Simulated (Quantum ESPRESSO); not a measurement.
# Core-hole calculation of the S K edge in Nd2SO2 (P-3m1), part 4 of 4

What does one-electron theory with a core hole give for the S K edge of Nd2SO2 (P-3m1)?

Quantum ESPRESSO 7.5; X-ray absorption near-edge structure, plane-wave PAW LDA, one-electron final states by a Lanczos continued fraction.

So far. Step 8 (Spectrum with FCH, S atom 3): The hole costs E(hole) − E(ground) = 2462.45 eV, and the lowest empty level of the hole cell lies at 11.37 eV, which puts the zero at 2473.83 eV. One term is added: -16.82 eV, since the hole is spin-paired here and a spin-polarised one costs that much less in the free atom (computed apart). The photon energy is then 2457.01 eV.

## (13) Cell without a hole, the energy reference

Level of this step: plane-wave PAW DFT, LDA, scalar-relativistic, self-consistent field (Quantum ESPRESSO).

The cell and mesh change for the next run, so it gets a reference energy of its own.

File scf.in:

```
&control
   calculation='scf', prefix='x', pseudo_dir='../pp', outdir='tmp', tprnfor=.true.
/
&system
   ibrav=0, nat=5, ntyp=3, nbnd=24
   ecutwfc=47, ecutrho=360
   occupations='fixed'
/
&electrons
   conv_thr=5.0e-08, electron_maxstep=120
   mixing_beta=0.5
/
ATOMIC_SPECIES
Nd 1.0 Nd.lda-spdn-kjpaw.UPF
S 1.0 S.lda-nl-kjpaw.UPF
O 1.0 O.lda-n-kjpaw.UPF
CELL_PARAMETERS angstrom
  1.97300000 -3.41733624 0.00000000
  -1.97300000 -3.41733624 0.00000000
  0.00000000 0.00000000 -6.79000000
ATOMIC_POSITIONS crystal
Nd   0.33333333 0.33333333 0.29000000
Nd   0.66666667 0.66666667 0.71000000
S    0.00000000 0.00000000 0.00000000
O    0.33333333 0.33333333 0.64000000
O    0.66666667 0.66666667 0.36000000
K_POINTS automatic
5 5 3 0 0 0
```

The run is started by

```
> OMP_NUM_THREADS=1 mpirun --oversubscribe --bind-to none -np 4 pw.x -nk 4 -in scf.in > scf.out
```

The log of the run:

```text
     [... banner and references ...]
[banner, memory and clock lines left out]
using ibrav=0 with symmetry is DISCOURAGED, use correct ibrav instead

     G-vector sticks info

     bravais-lattice index     =            0
     lattice parameter (alat)  =       7.4569  a.u.
     unit-cell volume          =     617.8900 (a.u.)^3
     number of atoms/cell      =            5
     number of atomic types    =            3
     number of electrons       =        40.00
[...]
Forces acting on atoms (cartesian axes, Ry/au):

     atom    1 type  1   force =     0.00000000    0.00000000    0.04719888
     atom    2 type  1   force =     0.00000000   -0.00000000   -0.04719888
     atom    3 type  2   force =     0.00000000   -0.00000000    0.00000000
     atom    4 type  3   force =     0.00000000    0.00000000    0.03707007
     atom    5 type  3   force =     0.00000000    0.00000000   -0.03707007

     Total force =     0.084875     Total SCF correction =     0.000031

     XML data file, charge density, pseudopotentials, collected wavefunctions
[key lines of the parts left out:]
!    total energy              =   -1117.12927042 Ry
convergence has been achieved in  13 iterations
```

It took 6.8 s on 4 MPI ranks of AMD EPYC 9R45, shared host; peak memory 0.15 GiB.

## (14) Cell with FCH, S atom 3

A smaller cell brings the holes closer; here they are 3.9 Å apart.

Changed against the first core-hole run: supercell atoms from 15 to 5.

Edit scf.in of step 13 so:

```diff
@@ -7,2 +7,3 @@
    occupations='fixed'
+   tot_charge=1
 /
@@ -14,3 +15,3 @@
 Nd 1.0 Nd.lda-spdn-kjpaw.UPF
-S 1.0 S.lda-nl-kjpaw.UPF
+S0 1.0 S.lda-nl-kjpaw-1sch.UPF
 O 1.0 O.lda-n-kjpaw.UPF
@@ -23,3 +24,3 @@
 Nd   0.66666667 0.66666667 0.71000000
-S    0.00000000 0.00000000 0.00000000
+S0   0.00000000 0.00000000 0.00000000
 O    0.33333333 0.33333333 0.64000000
```

The log of the run:

```text
     [... banner and references ...]
[banner, memory and clock lines left out]
using ibrav=0 with symmetry is DISCOURAGED, use correct ibrav instead

     G-vector sticks info

     bravais-lattice index     =            0
     lattice parameter (alat)  =       7.4569  a.u.
     unit-cell volume          =     617.8900 (a.u.)^3
     number of atoms/cell      =            5
     number of atomic types    =            3
     number of electrons       =        40.00
[...]
Forces acting on atoms (cartesian axes, Ry/au):

     atom    1 type  1   force =    -0.00000000   -0.00000000   -0.02071559
     atom    2 type  1   force =    -0.00000000   -0.00000000    0.02071559
     atom    3 type  2   force =     0.00000000   -0.00000000    0.00000000
     atom    4 type  3   force =     0.00000000    0.00000000    0.01405094
     atom    5 type  3   force =    -0.00000000   -0.00000000   -0.01405094

     Total force =     0.035400     Total SCF correction =     0.000228

     XML data file, charge density, pseudopotentials, collected wavefunctions
[key lines of the parts left out:]
!    total energy              =   -1118.07730996 Ry
convergence has been achieved in  13 iterations
```

Elapsed: 6.5 s, on 4 MPI ranks; peak memory 0.15 GiB; 25 s of CPU time.

## (15) Spectrum with FCH, S atom 3

Changed against the first core-hole run: supercell atoms from 15 to 5.

File xspectra.in:

```
&input_xspectra
   calculation='xanes_dipole', edge='K'
   prefix='x', outdir='tmp', xiabs=2, xe0=10.1239
   xonly_plot=.false., x_save_file='xanes.sav'
   xniter=3000, xcheck_conv=20, xerror=0.005
   xcoordcrys=.false., xepsilon(1)=1, xepsilon(2)=0, xepsilon(3)=0
/
&plot
   xnepoint=413, xemin=-10, xemax=45, terminator=.true., cut_occ_states=.true.
   xgamma=0.4
/
&pseudos
   filecore='../S.wfc'
/
&cut_occ
   cut_desmooth=0.1, cut_stepl=0.05, cut_stepu=0.05, cut_ierror=1e-5
/
7 7 4 0 0 0
```

The run is started by

```
> OMP_NUM_THREADS=1 mpirun --oversubscribe --bind-to none -np 4 xspectra.x -nk 4 -in xspectra.in > xspectra.out
```

The log of the run:

```text
     [... banner and references ...]
Reading input_file

     calculation: xanes_dipole

     xepsilon  [cartesian coordinates]:   1.000000   0.000000   0.000000

     xonly_plot: FALSE
        => complete calculation: Lanczos + spectrum plot

     filecore (core-wavefunction file): ../S.wfc

     main plot parameters:
        cut_occ_states: TRUE
        gamma_mode:  constant
        -> using xgamma [eV]:  0.40
        xemin [eV]: -10.00
        xemax [eV]:  45.00
        xnepoint:  413
        xe0 [eV]:  10.123900 (energy zero read in input file)

[...]
Results of STEP 1 successfully written in x_save_file
     x_save_file name:
     ->  xanes.sav
     x_save_file version:  2

     ... End STEP 1 ...

     ... Begin STEP 2 ...

     The spectrum is calculated using the following parameters:
        xe0 [eV]:   10.1239
        the occupied states are elimintate from the spectrum
        xemin [eV]: -10.00
        xemax [eV]:  45.00
        xnepoint:  413
        constant broadening parameter [eV]:    0.400
        Core level energy [eV]:  -2472.
         (from electron binding energy of neutral atoms in X-ray data booklet)

     Cross-section successfully written in xanes.dat

     ... End STEP 2 ...

                                END JOB XSpectra
```

The job ended after 36 s (4 MPI ranks; peak memory 0.13 GiB).

These settings depart from the first run's and aren't meant as converged.

Against the first run the r.m.s. difference is 20 %. A shift of -0.8 eV leaves 12 %. The highest intensity below 16 eV goes from 4.9 eV (1.86) to 3.6 eV (1.76).

```tsv
E (eV)	first run	this run
-2.0	0.04	0.05
-0.5	0.07	0.10
1.0	0.22	0.38
2.5	1.13	1.44
4.0	1.54	1.66
5.5	1.64	1.46
7.0	1.27	1.21
8.5	1.05	1.07
10.0	0.96	0.49
11.5	0.77	0.74
13.0	0.78	0.98
14.5	0.92	0.99
16.0	1.03	0.89
17.5	0.80	0.78
19.0	0.96	0.98
20.5	1.01	0.94
22.0	0.92	0.80
23.5	0.74	0.86
25.0	0.86	0.82
26.5	0.83	0.82
28.0	1.14	1.13
29.5	1.32	1.18
31.0	1.29	1.12
```

## (16) Supercell with FCH, S atom 3

This attempt departs from the first core-hole run: occupations to [fd, 0.1].

File scf.in:

```
&control
   calculation='scf', prefix='x', pseudo_dir='../pp', outdir='tmp', tprnfor=.true.
/
&system
   ibrav=0, nat=15, ntyp=4, nbnd=74
   ecutwfc=47, ecutrho=360
   occupations='smearing', smearing='fd', degauss=0.1
   tot_charge=1
/
&electrons
   conv_thr=1.5e-07, electron_maxstep=120
   mixing_beta=0.5
/
ATOMIC_SPECIES
Nd 1.0 Nd.lda-spdn-kjpaw.UPF
S0 1.0 S.lda-nl-kjpaw-1sch.UPF
S 1.0 S.lda-nl-kjpaw.UPF
O 1.0 O.lda-n-kjpaw.UPF
CELL_PARAMETERS angstrom
  0.00000000 0.00000000 6.79000000
  0.00000000 6.83467249 0.00000000
  -5.91900000 -3.41733624 0.00000000
ATOMIC_POSITIONS crystal
Nd   0.71000000 0.00000000 0.66666667
Nd   0.71000000 0.33333333 0.33333333
Nd   0.71000000 0.66666667 0.00000000
Nd   0.29000000 0.33333333 0.00000000
Nd   0.29000000 0.66666667 0.66666667
Nd   0.29000000 0.00000000 0.33333333
S0   0.00000000 0.00000000 0.00000000
S    0.00000000 0.33333333 0.66666667
S    0.00000000 0.66666667 0.33333333
O    0.36000000 0.00000000 0.66666667
O    0.36000000 0.33333333 0.33333333
O    0.36000000 0.66666667 0.00000000
O    0.64000000 0.33333333 0.00000000
O    0.64000000 0.66666667 0.66666667
O    0.64000000 0.00000000 0.33333333
K_POINTS automatic
3 3 3 0 0 0
```

The run is started by

```
> OMP_NUM_THREADS=1 mpirun --oversubscribe --bind-to none -np 4 pw.x -nk 4 -in scf.in > scf.out
```

The log of the run:

```text
     [... banner and references ...]
[banner, memory and clock lines left out]
using ibrav=0 with symmetry is DISCOURAGED, use correct ibrav instead

     G-vector sticks info

     bravais-lattice index     =            0
     lattice parameter (alat)  =      12.8312  a.u.
     unit-cell volume          =    1853.6700 (a.u.)^3
     number of atoms/cell      =           15
     number of atomic types    =            4
[...]
atom    1 type  1   force =     0.00794658    0.00458796    0.01502004
     atom    2 type  1   force =    -0.00794658    0.00458796    0.01502004
     atom    3 type  1   force =    -0.00000000   -0.00917592    0.01502004
[...]
atom   14 type  4   force =    -0.00091246    0.00052681   -0.01281501
     atom   15 type  4   force =     0.00091246    0.00052681   -0.01281501

     Total force =     0.053393     Total SCF correction =     0.001198

     XML data file, charge density, pseudopotentials, collected wavefunctions
[key lines of the parts left out:]
!    total energy              =   -3352.97954598 Ry
the Fermi energy is    10.7090 ev
convergence has been achieved in  11 iterations
```

The job ended after 30 s (4 MPI ranks; peak memory 0.4 GiB; 2 min of CPU time).

The run finished. A setting was moved off its sound value on purpose, so it serves as a test and not as the result.

The fault put into the input: the smearing is far too wide.

## (17) Spectrum with FCH, S atom 3

Another set-up is tried: occupations to [fd, 0.1].

Edit xspectra.in of step 15 so:

```diff
@@ -2,3 +2,3 @@
    calculation='xanes_dipole', edge='K'
-   prefix='x', outdir='tmp', xiabs=2, xe0=10.1239
+   prefix='x', outdir='tmp', xiabs=2, xe0=10.0071
    xonly_plot=.false., x_save_file='xanes.sav'
@@ -17,2 +17,2 @@
 /
-7 7 4 0 0 0
+2 3 3 0 0 0
```

The run is started by

```
> OMP_NUM_THREADS=1 mpirun --oversubscribe --bind-to none -np 4 xspectra.x -nk 4 -in xspectra.in > xspectra.out
```

The log of the run:

```text
     [... banner and references ...]
Reading input_file

     calculation: xanes_dipole

     xepsilon  [cartesian coordinates]:   1.000000   0.000000   0.000000

     xonly_plot: FALSE
        => complete calculation: Lanczos + spectrum plot

     filecore (core-wavefunction file): ../S.wfc

     main plot parameters:
        cut_occ_states: TRUE
        gamma_mode:  constant
        -> using xgamma [eV]:  0.40
        xemin [eV]: -10.00
        xemax [eV]:  45.00
        xnepoint:  413
        xe0 [eV]:  10.007100 (energy zero read in input file)

[...]
Results of STEP 1 successfully written in x_save_file
     x_save_file name:
     ->  xanes.sav
     x_save_file version:  2

     ... End STEP 1 ...

     ... Begin STEP 2 ...

     The spectrum is calculated using the following parameters:
        xe0 [eV]:   10.0071
        the occupied states are elimintate from the spectrum
        xemin [eV]: -10.00
        xemax [eV]:  45.00
        xnepoint:  413
        constant broadening parameter [eV]:    0.400
        Core level energy [eV]:  -2472.
         (from electron binding energy of neutral atoms in X-ray data booklet)

     Cross-section successfully written in xanes.dat

     ... End STEP 2 ...

                                END JOB XSpectra
```

Wall time 39 s (4 MPI ranks); peak memory 0.29 GiB.

The run finished. A setting was moved off its sound value on purpose, so it serves as a test and not as the result.

The fault put into the input: the smearing is far too wide.

This run also has another mesh (2×3×3 against 4×4×4), so the 9 % r.m.s. difference can't be laid on the changed setting alone. Another feature, at 4.3 eV (1.76), becomes the highest below 16 eV; the one at 4.9 eV (1.86) is now at 5.3 eV (1.73).

```tsv
E (eV)	first run	this run
-2.0	0.04	0.04
-0.5	0.07	0.08
1.0	0.22	0.26
2.5	1.13	1.24
4.0	1.54	1.65
5.5	1.64	1.65
7.0	1.27	1.51
8.5	1.05	1.02
10.0	0.96	0.70
11.5	0.77	0.73
13.0	0.78	0.94
14.5	0.92	0.86
16.0	1.03	1.10
17.5	0.80	0.72
19.0	0.96	0.93
20.5	1.01	0.97
22.0	0.92	0.93
23.5	0.74	0.88
25.0	0.86	0.74
26.5	0.83	0.94
28.0	1.14	1.08
29.5	1.32	1.25
31.0	1.29	1.32
```

## (18) With and without the hole

Both curves are counted from their own zero, so only the shift of weight within the empty states shows.

```tsv
E (eV)	no hole	FCH
-2.0	0.04	0.04
-1.0	0.05	0.06
0.0	0.09	0.10
1.0	0.19	0.22
2.0	0.47	0.67
3.0	0.89	1.29
4.0	1.16	1.54
5.0	1.51	1.85
6.0	1.68	1.53
7.0	1.35	1.27
8.0	1.48	1.09
9.0	1.27	1.10
10.0	1.30	0.96
11.0	0.78	0.67
12.0	0.87	0.74
13.0	0.84	0.78
14.0	0.92	0.96
15.0	1.02	0.93
16.0	1.00	1.03
17.0	0.90	0.87
18.0	0.89	0.86
19.0	0.85	0.96
20.0	0.96	1.00
21.0	0.95	0.92
22.0	0.99	0.92
23.0	0.84	0.80
24.0	0.76	0.89
25.0	0.83	0.86
26.0	0.74	0.78
27.0	0.67	0.84
28.0	0.93	1.14
29.0	1.11	1.29
30.0	1.23	1.31
31.0	1.20	1.29
32.0	1.16	1.08
```

With each curve scaled to its own mean, the area from −2 to 6 eV with the hole is 6.6 against 5.3, and the centre of weight from −1 to 20 eV moves by -0.4 eV: the hole pulls the absorber's empty states down.

## (19) Summary of results

| Quantity | Value |
| --- | --- |
| absorber and edge | S K, atom 3 of the ground-state input (counted from 1) |
| surroundings | 6 Nd at 3.01 Å (distorted octahedral, site symmetry -3m) |
| highest intensity below 16 eV | 4.9 eV above the zero, height 1.86 |
| photon energy of the zero, with the added terms | 2457.0 eV (raw 2473.8 eV; LDA puts this hole about 9 eV below PBE, itself good to a few eV) |

What this shows: The S K edge of atom 3, with 6 Nd at 3.01 Å (distorted octahedral, site symmetry -3m), has its highest intensity of the first 16 eV at 4.9 eV above the zero, near 2462 eV in photon energy (LDA puts this hole about 9 eV below PBE, itself good to a few eV), 1.9 times the mean level of the first 20 eV (Lorentzian half width 0.4 eV). With each curve scaled to its own mean, the area from −2 to 6 eV with the hole is 6.6 against 5.3, and the centre of weight from −1 to 20 eV moves by -0.4 eV: the hole pulls the absorber's empty states down. A cell with holes 3.9 Å apart changes the curve by 20 % r.m.s. (12 % after the best shift). At the S K edge of atom 3 polarisation matters most near 5.1 eV, where the curves differ by 1.5 on this scale. The run has no spin polarisation, although Nd can carry a moment. Lanthanide 4f electrons are frozen in the core. The structure is a published determination, not relaxed.

[Banner, clock and machine lines of the logs are left out without a mark of their own.]

[Logs are printed without paths, hosts, clocks, repeated set-up lines and the standing remarks that a program may print on its own settings, such as how far it seeks lower states.]

[Hosts, paths, dates, database ids (printed as entryN), source tags and the programs' standing remarks are cut or masked in the printed files.]

[Lists of maxima count a maximum above −3 eV only where it reaches 4 % of the highest in the window and stands out from its surroundings by 2 % of it (1.5 % where it reaches 55 %); shoulders and weaker maxima are passed over, and of the rest the first, up to two pre-edge ones and the few strongest are named.]
